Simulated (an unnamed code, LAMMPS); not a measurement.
# C in place of Si at several sites of glassy Na2MgSi3O8 (112 atoms): runs compared

Aim: make C in place of Si at several sites of glassy Na2MgSi3O8 (112 atoms), relax each, and compare their energies.

Computed with the unnamed code: Kohn-Sham DFT, PBE, PAW (set soft_2), plane waves.

### Step 1. The cell as built

The cell holds 112 atoms: 8 Mg, 16 Na, 64 O and 24 Si. Cell: a = 11.203 Å, b = 11.203 Å, c = 11.203 Å, α = 90.0°, β = 90.0°, γ = 90.0°. 112 atoms (8 Mg, 16 Na, 64 O, 24 Si) placed at random at 2.58 g/cm³, melted at 4500 K for 20 ps at fixed volume with the Morse and Coulomb pair potential with partial charges (Pedone, Malavasi, Menziani, Cormack and Segre, J. Phys. Chem. B 110, 11780 (2006)). Quenched from 4500 K to 300 K at 10 K/ps and fixed volume, held 20 ps at zero pressure.

What the set-up can't give: The quench rate of 10 K/ps is orders of magnitude faster than experiment, which tends to freeze in extra defects. The network of bonds at the start is that of the classical potential that made the cell, and needn't be the one that DFT or experiment would give. The Brillouin zone is sampled at Γ only, in a cell whose shortest periodic width is 11 Å.

### Step 2. The reference run

The reference is a single point at the end of the relaxation.

Every defect cell starts from the geometry of this run and is relaxed in the fixed cell.

Its input, with most atom lines left out:

```yaml
crystal:
  lattice:
    - [11.20281, 0.0, 0.0]
    - [0.0, 11.20281, 0.0]
    - [0.0, 0.0, 11.20281]
  atoms:
    - { symbol: Mg, position: [0.49391, 0.63176, 0.19186] }
    - { symbol: Mg, position: [0.56264, 0.04707, 0.38149] }
    - { symbol: Mg, position: [0.37771, 0.04466, 0.60509] }
    - { symbol: Mg, position: [0.2443, 0.79214, 0.7847] }
    - { symbol: Mg, position: [0.70332, 0.8038, 0.31847] }
    - { symbol: Mg, position: [0.485, 0.63215, 0.6811] }
    - { symbol: Mg, position: [0.97845, 0.47954, 0.49638] }
    [... atom lines 8 to 112 left out ...]
kpoints:
  mp_grid: { grid: [1, 1, 1] }
hamiltonian:
  xc: pbe
scf:
  occupations: { method: fixed }
output:
  forces: true
  stress: true
  populations: true
  dos:
    method: { smearing: { sigma: 0.1 } }
    de: 0.1
    projected: { site_lists: { Mg: [Mg], Na: [Na], O: [O], Si: [Si] } }
  eigenvalues: true
  write_density: true
  write_potential: true
  volumetric_format: npy
```

```
free energy per atom   : -811.3476 eV/atom
r.m.s. force component : 0.00734 eV/Å
pressure               : 1.454 GPa
```

Filled and empty levels are parted by 2.78 eV (at Γ alone); a semilocal functional tends to put such gaps too low. In a disordered cell it changes from sample to sample, and tail or defect levels can set it.

### Step 3. The runs

Each row is one run, on 4 threads of Intel Xeon Platinum 8259CL at 2.50GHz (Skylake/Cascade Lake), shared host. The free energy is the program's total, comparable only between runs with the same functional, potentials and atoms.

| run | atoms | outcome | ionic steps, all passes | free energy (eV) | time | host memory (GiB) |
| --- | --- | --- | --- | --- | --- | --- |
| Single point at the start | 112 | converged | - | -90860.130 | 21 s | 1.9 |
| Relaxation | 112 | converged | 13 | -90870.931 | 3.6 min | 1.9 |
| Single point at the relaxed geometry | 112 | converged | - | -90870.931 | 34 s | 2.1 |
| C on a site of Si, site Si107 | 112 | converged | 14 | -90481.999 | 12 min | 3.5 |
| C on a site of Si, site Si110 | 112 | converged | 11 | -90479.669 | 9.6 min | 3.5 |
| C on a site of Si, site Si97 | 112 | cut at the time limit | 17 | -90480.411 | 14 min | 3.5 |

In some runs the program notes that starting moments were not kept.

The surroundings of site Si107, the cheapest one, after relaxation, nearest first, numbered as they follow in the input and with coordinates relative to it.

| atom | x | y | z | distance (Å) | bonds |
| --- | --- | --- | --- | --- | --- |
| C107 | -0.54 | 0.06 | 0.12 | 0.55 | 3 |
| O42 | -0.14 | -0.92 | 0.84 | 1.25 | 4 |
| O51 | -0.53 | 1.26 | 0.55 | 1.47 | 3 |
| O49 | -1.06 | -0.11 | -1.09 | 1.53 | 2 |
| O77 | 2.05 | -0.12 | -0.55 | 2.13 | 3 |
| Mg7 | 1.92 | -0.57 | 1.28 | 2.37 | 4 |
| Na12 | -0.58 | 0.41 | 2.82 | 2.91 | 5 |
| Si105 | -1.51 | -1.08 | -2.42 | 3.04 | 4 |
| Mg5 | -1.04 | 2.95 | -0.40 | 3.15 | 4 |
| O61 | 1.62 | 0.68 | 2.74 | 3.25 | 4 |
| Si92 | 2.69 | 0.62 | -1.80 | 3.30 | 4 |

The column of bonds counts only the pairs O-Si within 2.12 Å, O-Na within 2.98 Å, O-Mg within 2.52 Å, O-C within 1.73 Å; other neighbours, such as metal atoms beside each other in a compound, aren't counted, and periodic images can show an atom twice.

### Step 4. The sites compared

All these cells hold the same atoms, so their energies can be compared with no chemical potential.

| site | neighbours | mean distance (Å) | atoms within 6 Å | energy over the best site (eV) | before relaxation (eV) | gain on relaxing (eV) |
| --- | --- | --- | --- | --- | --- | --- |
| Si107 | O4 | 1.64 | 69 | 0.00 | 0.00 | 4.28 |
| Si97 * | O4 | 1.65 | 67 | 1.59 | 0.48 | 3.17 |
| Si110 | O4 | 1.65 | 70 | 2.33 | 1.02 | 2.96 |

* The relaxation didn't finish, so this cell's energy would fall further, and differences against it can move either way. Neighbours are those of the relaxed host within 2.12 Å (O-Si); other pairs aren't counted.

### Step 5. Findings

The cheapest site is Si107 (4 neighbours, O4); the dearest, Si110 (4 neighbours, O4), costs 2.3 eV more. Relaxation gains 3.0 to 4.3 eV and leaves the best site the same.

Caveats: Defects are neutral and interact with their images. The reference ran with fixed occupations, but 3 of the 3 defect cells with fermi-dirac smearing of 0.025 eV, spin polarised. In a disordered cell the relaxation can also rearrange atoms far from the site. In the spin-polarised runs the search for a state of lower energy was switched off. Only 3 of the 24 Si sites were tried; unless symmetry makes the others alike to these, a cheaper one may exist.

The DFT runs together took 39 min of wall time.

[Logs are printed without paths, hosts, clocks, repeated set-up lines and the standing remarks that a program may print on its own settings, such as how far it seeks lower states.]

[Hosts, paths, dates, database ids (printed as entryN), source tags and the programs' standing remarks are cut or masked in the printed files.]
